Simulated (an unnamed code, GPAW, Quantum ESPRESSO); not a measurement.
# Angle-resolved view of the (001) face of PtTe (12-atom slab), part 3 of 9

How far below the vacuum do the levels of the (001) face of PtTe (12-atom slab) lie, and where along the normal do they sit?

What experiments report for this system:
- Band energy, surface band crossing at M-bar relative to Fermi level: -1.4 eV (ARPES, 11 eV laser, curvature analysis; crystal cleaved in vacuum; 7 K; very weak surface-band feature, read from a curvature plot and assigned by comparison with theory). “Electronic and topological properties of the van der Waals layered superconductor PtTe”, 2022, arxiv:2203.06655.

unnamed code, Quantum ESPRESSO 7.5 and GPAW 26.7.0; DFT, LDA, plane-wave PAW, default files, scalar-relativistic (the session's first sound run).

So far, work function, upper face (eV): step 3 (relaxing the atoms) 4.73.

### 4. Bands by layer (continued)

Maxima picked by a test of local sharpness, so broad peaks and shoulders can be missing; peaks within 0.45 eV of a curve's cut are left out. Valence peaks, by row:

```
photon energy (eV)  binding energy (eV)  height (% of the maximum within 13 eV)  main shell  its share (%)
              21.2                    5                                   66.39       Pt 5d          87.92
              21.2                  4.3                                   64.31       Pt 5d          89.94
              21.2                  3.7                                   64.48       Pt 5d          89.82
              21.2                 2.45                                   88.76       Pt 5d          94.56
              21.2                 1.85                                     100       Pt 5d          94.66
              21.2                 0.75                                    26.3       Pt 5d          67.48
              21.2                 0.25                                   19.73       Pt 5d          63.24
               100                 11.7                                   15.61       Te 5s          72.68
               100                 4.95                                   66.91       Pt 5d          90.61
               100                 4.35                                   64.91       Pt 5d          91.58
               100                  3.7                                   65.02       Pt 5d          91.49
               100                  2.5                                   89.23       Pt 5d           95.6
               100                 1.85                                     100       Pt 5d          95.29
               100                 0.25                                    18.2       Pt 5d          70.27
               150                11.75                                   44.39       Te 5s          89.28
               150                    5                                   73.81       Pt 5d          71.52
               150                  4.4                                   70.18       Pt 5d          73.84
               150                  3.7                                   70.35       Pt 5d          73.92
               150                 2.45                                   87.82       Pt 5d          85.23
               150                  1.8                                     100       Pt 5d          83.47
               150                  0.7                                   37.75       Te 5p          54.82
               150                 0.25                                   29.33       Te 5p          57.83
              1487                 11.7                                   15.38       Te 5s          72.73
              1487                 4.95                                   64.79       Pt 5d          88.14
              1487                 4.25                                   63.52       Pt 5d          89.66
              1487                  3.7                                    63.4       Pt 5d          89.81
              1487                 2.45                                   87.79       Pt 5d           94.5
              1487                  1.8                                     100       Pt 5d          93.94
              1487                 0.75                                   25.06       Pt 5d          69.72
              1487                 0.25                                   18.79       Pt 5d          65.41
              8048                11.75                                   31.06       Te 5s          84.62
              8048                 4.95                                   66.18       Pt 5d          82.01
              8048                 4.25                                   64.81       Pt 5d          83.76
              8048                  3.7                                   64.35       Pt 5d          84.27
              8048                 2.45                                   86.83       Pt 5d          91.16
              8048                  1.8                                     100       Pt 5d          89.87
              8048                  0.7                                      28       Pt 5d          58.81
              8048                  0.2                                   21.49       Pt 5d          53.95
```

The planar mean, electrostatic potential oscillates, so the rows of the table below give means over windows of 1 Å about each position, cut where the curve ends. Its maxima inside the range that stand out by 2 % of the span (Å: eV): 6.6: 0.309, 8.5: -6.48, 10.5: 0.245, 11.9: 2.18, 13.2: 0.333, 15.1: -5.55, 17.1: 0.333, 18.3: 2.18, 19.7: 0.245, 21.7: -6.48, 23.7: 0.309. Its minima: 6.2: -1.82, 7.7: -11.8, 9.5: -11.7, 11.1: -2.02, 12.6: -2.00, 14.1: -11.5, 16.1: -11.5, 17.6: -2.00, 19.2: -2.02, 20.7: -11.7, 22.5: -11.8, 24.1: -1.82.

From the Fermi level. The planar mean, electrostatic potential by z; means over each step:

```
z (Å)  planar mean, electrostatic potential (eV)
    0                                       4.79
    1                                       4.79
    2                                       4.79
    3                                       4.79
    4                                       4.75
    5                                       4.10
    6                                     -0.271
    7                                      -4.48
    8                                      -10.0
    9                                      -9.17
   10                                      -6.50
   11                                     -0.807
   12                                      0.948
   13                                      -1.02
   14                                      -9.56
   15                                      -7.40
   16                                      -10.5
   17                                      -1.97
   18                                      0.146
   19                                     -0.446
   20                                      -3.77
   21                                      -10.3
   22                                      -8.86
   23                                      -7.29
   24                                     -0.711
   25                                       3.45
   26                                       4.71
   27                                       4.79
   28                                       4.79
   29                                       4.79
   30                                       4.79
```

Shapes are the site's partial DOS without matrix elements, which overweights lines from ligand s bands. Intensity, Pt L-beta5 against emission energy less the core level's binding energy, zero at the Fermi level; read off at these points:

```
emission energy less the core level's binding energy (eV)  intensity, Pt L-beta5 (% of the unpolarised maximum)
                                                   -15.00                                                  7.75
                                                   -14.50                                                  8.53
                                                   -14.00                                                  9.42
                                                   -13.50                                                  10.4
                                                   -13.00                                                  11.6
                                                   -12.50                                                  12.8
                                                   -12.00                                                  14.2
                                                   -11.50                                                  15.7
                                                   -11.00                                                  17.4
                                                   -10.50                                                  19.4
                                                   -10.00                                                  21.8
                                                    -9.50                                                  24.7
                                                    -9.00                                                  28.3
                                                    -8.50                                                  32.8
                                                    -8.00                                                  38.2
                                                    -7.50                                                  44.7
                                                    -7.00                                                  52.3
                                                    -6.50                                                  60.7
                                                    -6.00                                                  69.5
                                                    -5.50                                                  78.1
                                                    -5.00                                                  85.9
                                                    -4.50                                                  92.3
                                                    -4.00                                                  96.9
                                                    -3.50                                                  99.5
                                                    -3.18                                                 100.0
                                                    -3.00                                                  99.8
                                                    -2.50                                                  97.6
                                                    -2.00                                                  92.7
                                                    -1.50                                                  85.4
                                                    -1.00                                                  76.5
                                                    -0.50                                                  66.9
                                                     0.00                                                  57.4
                                                     0.50                                                  48.8
                                                     1.00                                                  41.3
```

Sums over each group's atoms; left-over states aren't shared out by site. Site centres, by row:

```
       group  element  shell  occupied states  centre of occupied part (eV)  centre up to the window's top (eV)
     layer 1       Te     5s            1.864                        -10.68                              -10.03
     layer 1       Te     5p            4.006                         -3.35                              -1.797
     layer 1       Te     4d         0.004978                        -4.177                              -3.058
     layer 2       Pt     6s           0.8942                        -6.427                              -2.185
     layer 2       Pt     5d            8.977                        -3.539                              -3.059
     layer 3       Pt     6s           0.9039                        -6.317                              -2.269
     layer 3       Pt     5d            8.994                        -3.516                              -3.043
      middle       Pt     6s            1.809                        -6.195                              -2.124
      middle       Pt     5d               18                        -3.423                              -2.956
other layers       Te     5s             9.33                        -10.73                              -10.09
other layers       Te     5p             19.9                        -3.622                              -1.976
other layers       Te     4d          0.02511                        -4.029                              -2.997
other layers       Pt     6s            1.798                        -6.371                              -2.227
other layers       Pt     5d            17.97                        -3.528                              -3.051
```

Shapes are the site's partial DOS without matrix elements, which overweights lines from ligand s bands. Emission peaks, by row:

```
      line  energy (eV)  height (%)
Pt L-beta5         -3.2         100
```

Table of broadened DOS, unweighted empty DOS by E, zero at the Fermi level; read off at these points:

E (eV), broadened DOS, unweighted empty DOS (states/eV/cell) and a bar:
```
    -0.93       0.00 
    -0.72       0.00 
    -0.53       0.04 
    -0.42       0.12 #
    -0.23       0.73 ###
    -0.03       2.26 ###########
     0.17       4.00 ###################
     0.38       4.73 ######################
     0.47       4.68 ######################
     0.68       4.20 ####################
     0.88       3.75 ##################
     1.07       3.70 #################
     1.27       4.29 ####################
     1.38       4.85 #######################
     1.57       6.01 ############################
     1.77       6.35 ##############################
     1.98       6.06 #############################
     2.08       5.86 ############################
     2.27       5.38 #########################
     2.48       5.00 ########################
     2.67       4.91 #######################
     2.88       4.94 #######################
     2.98       4.92 #######################
     3.17       4.61 ######################
     3.38       4.03 ###################
     3.58       3.32 ################
     3.77       2.76 #############
     3.88       2.71 #############
     4.08       3.15 ###############
     4.28       4.03 ###################
```

Recipe: projected DOS times atomic cross section and asymmetry factor (unpolarised light, 45° from the beam), occupied states only, Fermi edge at 300 K, a Lorentzian width of 0.1 eV growing by 0.05 eV per eV of binding energy, and a resolution of 0.1 eV. Each atom is damped by exp[−depth/(λ cos θ)], θ = 60° from the normal, λ from the universal curve. Curves are cut 10 eV under the photon energy, above any shell that the free atom's threshold puts out of reach, or at the lower edge of the window: 11.2 eV at 21.2 eV, 15.2 eV at 100 eV, 15.2 eV at 150 eV, 15.2 eV at 1486.7 eV and 15.2 eV at 8047.8 eV. A star in tables and legends marks shells that hold the states left over by the projection (1.3 % of the filled ones), a stand-in for orbitals that the files don't project on. Matrix elements of the solid and inelastic losses aren't modelled, nor non-dipole terms, which matter above 3 keV.

Share of each shell in the spectrum's area (%), by photon energy:

```
shell  21.2 eV  100 eV  150 eV  1486.7 eV  8047.8 eV
Te 5s      0.0     5.7    16.3        6.0       12.7
Te 5p     12.0     7.9    21.4        9.9       12.8
Pt 6s      0.1     0.5     1.6        0.9        2.6
Pt 5d     87.7    85.7    60.4       83.0       71.7
```

Cross sections used, in Mb an electron:

```
shell  21.2 eV  100 eV  150 eV  1486.7 eV  8047.8 eV
Te 5s    0.034   0.042   0.027     8.4e-4     3.3e-5
Te 5p      1.4   0.020   0.013     6.2e-4     1.4e-5
Pt 6s    0.067  0.0087  0.0059     2.6e-4     1.4e-5
Pt 5d      3.6    0.15   0.023     0.0022     3.4e-5
```

Regions along c: top from 21.7 to 27.6 Å, middle from 13.2 to 17.0 Å.

States with weight above 0.08 nearest the zero at K of the zone, within the window kept, -6.7 to 5.2 eV (levels that the program groups as degenerate share a row):

```
E (eV)  weight, total  weight, top  weight, middle
 -2.09           2.00         0.40            0.35
 -2.04           1.00         0.05            0.73
 -1.35           1.00         0.09            0.27
 -1.30           2.00         0.38            0.82
 -1.09           2.00         0.57            0.25
 -1.03           1.00         0.13            0.06
 -0.72           2.00         0.32            0.64
 -0.69           1.00         0.07            0.37
  1.29           1.00         0.01            0.78
  1.44           2.00         0.49            0.08
```

States with weight above 0.08 nearest the zero at Γ of the zone, within the window kept, -6.7 to 5.2 eV (levels that the program groups as degenerate share a row):

```
E (eV)  weight, total  weight, top  weight, middle
 -1.70           1.00         0.10            0.50
 -1.70           1.00         0.22            0.02
 -1.67           1.00         0.15            0.39
 -1.30           1.00         0.14            0.29
 -0.63           1.00         0.24            0.09
  0.27           1.00         0.22            0.18
  0.73           2.00         0.12            0.59
  0.97           2.00         0.38            0.05
  1.23           2.00         0.34            0.42
  1.47           1.00         0.21            0.23
```

The largest force component on a free atom is 0.147 eV/Å, so the geometry isn't quite at rest for these settings. The work function differs by 0.07 eV from that of the relaxation's coarser mesh, a measure of the mesh error. At the Fermi level the DOS is 4.65 states/eV a cell, and on the broadened curves Te 5p holds 63 % of the total there.

The run (unnamed code, SCF, states at listed k-points and DOS, LDA, TePt, 12 atoms, k-mesh 12×12×1, cutoff 420 eV) took 59 s on 4 threads of Arm Neoverse V1, shared host.

[end of part 3 of 9]

[Logs are printed without paths, hosts, clocks, repeated set-up lines and the standing remarks that a program may print on its own settings, such as how far it seeks lower states.]

[Hosts, paths, dates, database ids (printed as entryN), source tags and the programs' standing remarks are cut or masked in the printed files.]

[Maps of the electrostatic potential energy from the unnamed code leave out the sawtooth potential of an applied field or a dipole correction, so their vacuum need not be flat; work functions include it.]
